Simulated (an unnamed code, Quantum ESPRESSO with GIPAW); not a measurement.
**Shieldings and field gradients in SeOF2**

Aim: the magnetic shielding tensor of every site in SeOF2 and the field gradients at its nuclei.

Program: Quantum ESPRESSO with GIPAW 8.0dev (patched build). Level of theory: DFT, PBEsol, plane-wave PAW (pslibrary 1.0.0 recipes), scalar-relativistic, GIPAW; a patched development version of the program. Results are calculated unless marked as measured.

## 1. Starting point

The structure is orthorhombic, space group Pca2_1 (No. 29). Conventional cell: a = 5.650 Å, b = 7.460 Å, c = 6.240 Å, α = 90.00°, β = 90.00°, γ = 90.00°. Se has 1 O at 1.64 Å and 2 F at 1.75 to 1.78 Å nearest. F has 1 Se at 1.78 Å nearest. F has 1 Se at 1.75 Å nearest. O has 1 Se at 1.64 Å nearest. Farther neighbours and most contacts between anions are not listed.

The cell is an entry of the Crystallography Open Database; it need not be the form that is stable at ambient conditions.

This structure had its atoms relaxed beforehand (DFT, PBEsol, plane-wave PAW (pslibrary 1.0.0 recipes), Quantum ESPRESSO with GIPAW), starting from the database entry, since shieldings follow bond lengths closely.

## 2. Self-consistent run

The shielding is a linear response of the occupied states, which this run provides. It is converged far beyond what an energy needs, since the response uses the wavefunctions themselves. No empty states are asked for: the response is solved without them. The mesh has a spacing of 0.43 Å⁻¹ at most. The PAW files were made with ld1.x from the pslibrary 1.0.0 recipes, with GIPAW reconstruction switched on (the recipe of F slightly mended, as the packaged one fails to give a sound file).

scf.in

```
&control
  calculation = 'scf'
  prefix = 'x'
  outdir = './tmp/'
  pseudo_dir = './'
/
&system
  ibrav = 0
  nat = 16
  ntyp = 3
  ecutwfc = 65
  ecutrho = 390
  nbnd = 72
/
&electrons
  conv_thr = 1.0d-10
  mixing_beta = 0.7
  electron_maxstep = 100
/
ATOMIC_SPECIES
  Se 78.971 Se.pbesol-dn-kjpaw_psl.1.0.0-gipaw.UPF
  F 18.998 F.pbesol-n-kjpaw_psl.1.0.0-gipaw.UPF
  O 15.999 O.pbesol-n-kjpaw_psl.1.0.0-gipaw.UPF
CELL_PARAMETERS angstrom
  5.65000000 0.00000000 0.00000000
  0.00000000 7.46000000 0.00000000
  0.00000000 0.00000000 6.24000000
ATOMIC_POSITIONS crystal
  Se 0.54268325 0.82004857 0.24268409
  Se 0.45731675 0.17995143 0.74268409
  Se 0.95731675 0.82004857 0.74268409
  Se 0.04268325 0.17995143 0.24268409
  F 0.37764740 0.72877440 0.02656340
  F 0.62235260 0.27122560 0.52656340
  F 0.12235260 0.72877440 0.52656340
  F 0.87764740 0.27122560 0.02656340
  F 0.65944820 0.60828115 0.30280597
  F 0.34055180 0.39171885 0.80280597
  F 0.84055180 0.60828115 0.80280597
  F 0.15944820 0.39171885 0.30280597
  O 0.76147271 0.91161667 0.10994654
  O 0.23852729 0.08838333 0.60994654
  O 0.73852729 0.91161667 0.60994654
  O 0.26147271 0.08838333 0.10994654
K_POINTS automatic
  3 2 3 0 0 0
```

Command:

```console
$ mpirun -np 4 pw.x -nk 4 -in scf.in > scf.out
```

What it wrote:

```text
using ibrav=0 with symmetry is DISCOURAGED, use correct ibrav instead

     bravais-lattice index     =            0
     lattice parameter (alat)  =      10.6770  a.u.
     unit-cell volume          =    1774.8778 (a.u.)^3
     number of atoms/cell      =           16
     number of atomic types    =            3
     number of electrons       =       144.00
     number of Kohn-Sham states=           72
     kinetic-energy cutoff     =      65.0000  Ry
     charge density cutoff     =     390.0000  Ry
     scf convergence threshold =      1.0E-10
     mixing beta               =       0.7000
     number of iterations used =            8  plain     mixing
     Exchange-correlation= SLA-PW-PSX-PSC
                           (   1   4  10   8   0   0   0)
[...]
Se               16.00    78.97100     Se( 1.00)
     F                 7.00    18.99800     F ( 1.00)
     O                 6.00    15.99900     O ( 1.00)

      4 Sym. Ops. (no inversion) found ( 3 have fractional translation)
[...]
number of k points=     8
[...]
Dense  grid:   230829 G-vectors     FFT dimensions: (  72,  90,  80)

     Smooth grid:   125699 G-vectors     FFT dimensions: (  60,  75,  64)

     Check: negative core charge=   -0.000002

     Initial potential from superposition of free atoms

     starting charge     143.9997, renormalised to     144.0000
     Starting wfcs are   84 randomized atomic wfcs

     Self-consistent Calculation

     iteration #  1     ecut=    65.00 Ry     beta= 0.70
     Davidson diagonalization with overlap
     ethr =  1.00E-02,  avg # of iterations =  2.0

     total energy              =   -2226.38227319 Ry
     estimated scf accuracy    <       4.10492620 Ry

     iteration #  2     ecut=    65.00 Ry     beta= 0.70
     Davidson diagonalization with overlap
     ethr =  2.85E-03,  avg # of iterations =  6.5

     total energy              =   -2227.48168569 Ry
     estimated scf accuracy    <       7.38997757 Ry

     iteration #  3     ecut=    65.00 Ry     beta= 0.70
     Davidson diagonalization with overlap
     ethr =  2.85E-03,  avg # of iterations =  6.5

     total energy              =   -2228.63958950 Ry
     estimated scf accuracy    <       0.08941901 Ry

[...]
total energy              =   -2228.74340008 Ry
[...]
iteration # 17     ecut=    65.00 Ry     beta= 0.70
     Davidson diagonalization with overlap
     ethr =  1.09E-11,  avg # of iterations =  2.5

     total energy              =   -2228.74340008 Ry
     estimated scf accuracy    <          5.3E-09 Ry

     iteration # 18     ecut=    65.00 Ry     beta= 0.70
     Davidson diagonalization with overlap
     ethr =  3.65E-12,  avg # of iterations =  6.2

     End of self-consistent calculation
     [one-electron energies left out]

!    total energy              =   -2228.74340009 Ry
     total all-electron energy =    -21620.969067 Ry
     estimated scf accuracy    <          4.2E-11 Ry

     The total energy is the sum of the following terms:
     one-electron contribution =   -1358.87515377 Ry
     hartree contribution      =     721.24466855 Ry
     xc contribution           =    -216.69407165 Ry
     ewald contribution        =    -700.18402394 Ry
     one-center paw contrib.   =    -674.23481928 Ry

     convergence has been achieved in  18 iterations
[...]
JOB DONE.
```

Elapsed: 2.5 min, on 4 MPI ranks of Arm Neoverse V1, shared host; peak memory 1.9 GiB.

It converged in 18 cycles to an estimated accuracy of 4e-11 Ry, on 8 irreducible k-points.

## 3. Magnetic response

A uniform field breaks periodicity, so gipaw.x applies it as a wave of small q and takes the limit. It solves for the first-order states, builds the induced current and gets the field at each nucleus by Biot–Savart; the PAW spheres add what the smooth waves miss near the nuclei. pawproj makes the reconstruction use the PAW data sets' own projectors.

nmr.in

```
&inputgipaw
  job = 'nmr'
  prefix = 'x'
  tmp_dir = './tmp/'
  restart_mode = 'from_scratch'
  verbosity = 'low'
  q_gipaw = 0.01
  spline_ps = .true.
  conv_threshold = 1.0d-11
  use_nmr_macroscopic_shape = .false.
  pawproj(1) = .true.
  pawproj(2) = .true.
  pawproj(3) = .true.
/
```

Command:

```console
$ mpirun -np 4 gipaw.x -in nmr.in > nmr.out
```

What it wrote:

```text
[banner, memory and clock lines left out]
[a note of our patched build left out]

     Parallelizing q-star over 1 images

     IMPORTANT: XC functional enforced from input :
     Exchange-correlation= PBESOL
                           (   1   4  10   8   0   0   0)
     Any further DFT definition will be discarded
     Please, verify this is what you really want

     Check: negative core charge=   -0.000002
[...]
alpha_pv=     98.0370 eV

     spline_ps is .false., expect some extrapolation errors

     q-space interpolation up to    78.00 Rydberg

     GIPAW job: nmr
     NMR macroscopic correction: no
[...]
Computing the magnetic susceptibility     isolve=0    ethr=  0.1000E-10
     Starting from scratch
     k-point #    1 of     8      pool #  1    cpu time:       2.1
[...]
End of magnetic susceptibility calculation

     f-sum rule (1st term):
          -101.5779          0.0000          0.0000
             0.0000       -101.6490          0.0000
             0.0000          0.0000       -101.6079

     f-sum rule (2nd term):
            -3.7244          0.0000          0.0000
             0.0000         -3.6531          0.0000
             0.0000          0.0000         -3.6979

     f-sum rule (should be  -105.2927):
          -105.3023          0.0000          0.0000
             0.0000       -105.3021          0.0000
             0.0000          0.0000       -105.3058

[... susceptibilities left out ...]
     Contributions to the NMR chemical shifts: -------------------------------

     Macroscopic shape contribution in ppm:                    0.00
             0.0000          0.0000          0.0000
             0.0000          0.0000          0.0000
             0.0000          0.0000          0.0000

     Core contribution in ppm:

     Atom  1  Se  pos: (  0.542683  1.082754  0.268026)  core sigma:        2629.72
     Atom  2  Se  pos: (  0.457317  0.237600  0.820239)  core sigma:        2629.72
     Atom  3  Se  pos: (  0.957317  1.082754  0.820239)  core sigma:        2629.72
     Atom  4  Se  pos: (  0.042683  0.237600  0.268026)  core sigma:        2629.72
     Atom  5  F   pos: (  0.377647  0.962240  0.029337)  core sigma:         305.83
     Atom  6  F   pos: (  0.622353  0.358114  0.581550)  core sigma:         305.83
     Atom  7  F   pos: (  0.122353  0.962240  0.581550)  core sigma:         305.83
     Atom  8  F   pos: (  0.877647  0.358114  0.029337)  core sigma:         305.83
     Atom  9  F   pos: (  0.659448  0.803146  0.334426)  core sigma:         305.83
     Atom 10  F   pos: (  0.340552  0.517208  0.886639)  core sigma:         305.83
     Atom 11  F   pos: (  0.840552  0.803146  0.886639)  core sigma:         305.83
     Atom 12  F   pos: (  0.159448  0.517208  0.334426)  core sigma:         305.83
     Atom 13  O   pos: (  0.761473  1.203657  0.121428)  core sigma:         270.50
     Atom 14  O   pos: (  0.238527  0.116697  0.673640)  core sigma:         270.50
     Atom 15  O   pos: (  0.738527  1.203657  0.673640)  core sigma:         270.50
     Atom 16  O   pos: (  0.261473  0.116697  0.121428)  core sigma:         270.50

     Bare contribution in ppm:

     Atom  1  Se  pos: (  0.542683  1.082754  0.268026)  bare sigma:          13.77
[...]
Atom  2  Se  pos: (  0.457317  0.237600  0.820239)  bare sigma:          13.77
[...]
Atom  3  Se  pos: (  0.957317  1.082754  0.820239)  bare sigma:          13.77
[...]
Atom  4  Se  pos: (  0.042683  0.237600  0.268026)  bare sigma:          13.77
[...]
Atom  5  F   pos: (  0.377647  0.962240  0.029337)  bare sigma:          50.34
[...]
Atom  6  F   pos: (  0.622353  0.358114  0.581550)  bare sigma:          50.34
[...]
Atom  7  F   pos: (  0.122353  0.962240  0.581550)  bare sigma:          50.34
[...]
Atom  8  F   pos: (  0.877647  0.358114  0.029337)  bare sigma:          50.34
[...]
Atom  9  F   pos: (  0.659448  0.803146  0.334426)  bare sigma:          47.02
[...]
Atom 10  F   pos: (  0.340552  0.517208  0.886639)  bare sigma:          47.02
[...]
Atom 11  F   pos: (  0.840552  0.803146  0.886639)  bare sigma:          47.02
[...]
Atom 12  F   pos: (  0.159448  0.517208  0.334426)  bare sigma:          47.02
[...]
Atom 13  O   pos: (  0.761473  1.203657  0.121428)  bare sigma:         -25.37
[...]
Atom 14  O   pos: (  0.238527  0.116697  0.673640)  bare sigma:         -25.37
[...]
Atom 15  O   pos: (  0.738527  1.203657  0.673640)  bare sigma:         -25.37
[...]
Atom 16  O   pos: (  0.261473  0.116697  0.121428)  bare sigma:         -25.37
[...]
Diamagnetic contribution in ppm:

     Atom  1  Se  pos: (  0.542683  1.082754  0.268026)  dia sigma:         318.06
[...]
Atom  2  Se  pos: (  0.457317  0.237600  0.820239)  dia sigma:         318.06
[...]
Atom  3  Se  pos: (  0.957317  1.082754  0.820239)  dia sigma:         318.06
[...]
Atom  1  Se  pos: (  0.542683  1.082754  0.268026)  para_oo sigma:          -9.84
[...]
Atom  2  Se  pos: (  0.457317  0.237600  0.820239)  para_oo sigma:          -9.84
[...]
Atom  3  Se  pos: (  0.957317  1.082754  0.820239)  para_oo sigma:          -9.84
[...]
Atom  4  Se  pos: (  0.042683  0.237600  0.268026)  para_oo sigma:          -9.84
[...]
Atom  5  F   pos: (  0.377647  0.962240  0.029337)  para_oo sigma:          -0.28
[...]
Atom  6  F   pos: (  0.622353  0.358114  0.581550)  para_oo sigma:          -0.28
[...]
Atom  7  F   pos: (  0.122353  0.962240  0.581550)  para_oo sigma:          -0.28
[...]
Atom  8  F   pos: (  0.877647  0.358114  0.029337)  para_oo sigma:          -0.28
[...]
Atom  9  F   pos: (  0.659448  0.803146  0.334426)  para_oo sigma:          -0.37
[...]
Atom 10  F   pos: (  0.340552  0.517208  0.886639)  para_oo sigma:          -0.37
[...]
Atom 11  F   pos: (  0.840552  0.803146  0.886639)  para_oo sigma:          -0.37
[...]
Atom 12  F   pos: (  0.159448  0.517208  0.334426)  para_oo sigma:          -0.37
[...]
Atom 13  O   pos: (  0.761473  1.203657  0.121428)  para_oo sigma:          -1.10
[...]
Atom 14  O   pos: (  0.238527  0.116697  0.673640)  para_oo sigma:          -1.10
[...]
Atom 15  O   pos: (  0.738527  1.203657  0.673640)  para_oo sigma:          -1.10
[...]
Atom 16  O   pos: (  0.261473  0.116697  0.121428)  para_oo sigma:          -1.10
[...]
Paramagnetic US L_R Q_R contribution in ppm:

     Atom  1  Se  pos: (  0.542683  1.082754  0.268026)  para_lq sigma:       -1044.13
[...]
Atom  2  Se  pos: (  0.457317  0.237600  0.820239)  para_lq sigma:       -1044.13
[...]
Atom  3  Se  pos: (  0.957317  1.082754  0.820239)  para_lq sigma:       -1044.13
[...]
Atom  4  Se  pos: (  0.042683  0.237600  0.268026)  para_lq sigma:       -1044.13
[...]
Atom  5  F   pos: (  0.377647  0.962240  0.029337)  para_lq sigma:        -349.62
[...]
Atom  6  F   pos: (  0.622353  0.358114  0.581550)  para_lq sigma:        -349.62
[...]
Atom  7  F   pos: (  0.122353  0.962240  0.581550)  para_lq sigma:        -349.62
[...]
Atom  8  F   pos: (  0.877647  0.358114  0.029337)  para_lq sigma:        -349.62
[...]
Atom  9  F   pos: (  0.659448  0.803146  0.334426)  para_lq sigma:        -349.68
[...]
Atom 10  F   pos: (  0.340552  0.517208  0.886639)  para_lq sigma:        -349.68
[...]
Atom 11  F   pos: (  0.840552  0.803146  0.886639)  para_lq sigma:        -349.68
[...]
Atom 12  F   pos: (  0.159448  0.517208  0.334426)  para_lq sigma:        -349.68
[...]
Atom 13  O   pos: (  0.761473  1.203657  0.121428)  para_lq sigma:        -221.15
[...]
Atom 14  O   pos: (  0.238527  0.116697  0.673640)  para_lq sigma:        -221.15
[...]
Atom 15  O   pos: (  0.738527  1.203657  0.673640)  para_lq sigma:        -221.15
[...]
Atom 16  O   pos: (  0.261473  0.116697  0.121428)  para_lq sigma:        -221.15
[...]
Total NMR chemical shifts in ppm: ---------------------------------------
     (adopting the Simpson convention for anisotropy and asymmetry)-----------

     Atom  1  Se  pos: (  0.542683  1.082754  0.268026)  Total sigma:         162.36
           478.0144         48.3005       -478.1585
           123.4556       -247.7314       -188.2850
          -467.6874       -125.7655        256.8095

     Se      1    anisotropy:   1072.49    eta:    0.2886
[...]
Atom  2  Se  pos: (  0.457317  0.237600  0.820239)  Total sigma:         162.36
[... its tensor is left out ...]
     Atom  3  Se  pos: (  0.957317  1.082754  0.820239)  Total sigma:         162.36
[... its tensor is left out ...]
     Atom  4  Se  pos: (  0.042683  0.237600  0.268026)  Total sigma:         162.36
[... its tensor is left out ...]
     Atom  5  F   pos: (  0.377647  0.962240  0.029337)  Total sigma:          71.04
           -10.9562         43.8155        142.0601
            39.1816         90.9797         79.2411
           136.1021         60.9534        133.0961

     F       5    anisotropy:    279.74    eta:    0.7867
[...]
Atom  6  F   pos: (  0.622353  0.358114  0.581550)  Total sigma:          71.04
[... its tensor is left out ...]
     Atom  7  F   pos: (  0.122353  0.962240  0.581550)  Total sigma:          71.04
[... its tensor is left out ...]
     Atom  8  F   pos: (  0.877647  0.358114  0.029337)  Total sigma:          71.04
[... its tensor is left out ...]
     Atom  9  F   pos: (  0.659448  0.803146  0.334426)  Total sigma:          54.16
             6.0828        -69.7906         74.6622
           -95.6775        209.0866         -8.7032
            76.2591        -11.6725        -52.6750

     F       9    anisotropy:    283.12    eta:    0.7333
[...]
Atom 10  F   pos: (  0.340552  0.517208  0.886639)  Total sigma:          54.16
[... its tensor is left out ...]
     Atom 11  F   pos: (  0.840552  0.803146  0.886639)  Total sigma:          54.16
[... its tensor is left out ...]
     Atom 12  F   pos: (  0.159448  0.517208  0.334426)  Total sigma:          54.16
[... its tensor is left out ...]
     Atom 13  O   pos: (  0.761473  1.203657  0.121428)  Total sigma:         -78.32
           -46.0907        -11.9089         -8.6421
           -26.4346       -146.0925        -17.4404
           -20.3953        -30.9163        -42.7892

     O      13    anisotropy:   -116.31    eta:    0.2593
[...]
Atom 14  O   pos: (  0.238527  0.116697  0.673640)  Total sigma:         -78.32
[... its tensor is left out ...]
     Atom 15  O   pos: (  0.738527  1.203657  0.673640)  Total sigma:         -78.32
[... its tensor is left out ...]
     Atom 16  O   pos: (  0.261473  0.116697  0.121428)  Total sigma:         -78.32
[... its tensor is left out ...]
```

Wall time 45 min (4 MPI ranks); peak memory 1.1 GiB; 3 h of CPU time.

The f-sum rule is met to 0.013 of 105.3 (0.01 %). Converged shieldings require that this miss be small, but a small miss does not prove them.

From the symmetric part of each tensor, with principal values σ11 ≤ σ22 ≤ σ33: σ_iso is their mean, the span is σ33 − σ11 and the skew 3(σ_iso − σ22)/span. (gipaw.x prints an anisotropy in another convention.)

| site | atom no. | atoms in cell | σ_iso (ppm) | span (ppm) | skew |
| --- | --- | --- | --- | --- | --- |
| Se | 1 | 4 | 162.4 | 1175.7 | 0.65 |
| F(1) | 5 | 4 | 71.0 | 353.1 | 0.17 |
| F(2) | 9 | 4 | 54.2 | 352.3 | 0.21 |
| O | 13 | 4 | -78.3 | 126.4 | -0.68 |

The macroscopic shape term is switched off. For a spherical sample the valence susceptibility of this run would add about 6 ppm to every site, a rough estimate, since the susceptibility converges slowly and lacks part of the PAW terms. Differences within the crystal don't depend on it, but shieldings of different compounds can't be compared to better than a few ppm without it.

In this run the largest span is that of Se (site symmetry 1), with principal values -298.3, -92.0 and 877.4 ppm. On F(1) the most shielded direction lies 5° off its short bond to Se. On F(2) the most shielded direction lies 5° off its short bond to Se.

How the isotropic values are made up (ppm). The core part is that of the free atom's core; bare is the current of the smooth valence states; the last two are what the PAW spheres add to the diamagnetic and the paramagnetic current:

| site | core | bare | reconstruction, dia | reconstruction, para |
| --- | --- | --- | --- | --- |
| Se | 2629.7 | 13.8 | 318.1 | -2799.2 |
| F(1) | 305.8 | 50.3 | 42.3 | -327.5 |
| F(2) | 305.8 | 47.0 | 42.3 | -340.9 |
| O | 270.5 | -25.4 | 16.7 | -340.2 |

(Part 1 of 2 ends here.)

[Banner, clock, file and message-heading lines were taken out of the pw.x and gipaw.x logs.]

[Logs are printed without paths, hosts, clocks, repeated set-up lines and the standing remarks that a program may print on its own settings, such as how far it seeks lower states.]

[Hosts, paths, dates, database ids (printed as entryN), source tags and the programs' standing remarks are cut or masked in the printed files.]

[Where no reference line passes its bar on scatter, no shift is given, so a measured shift of this compound may stand uncompared.]
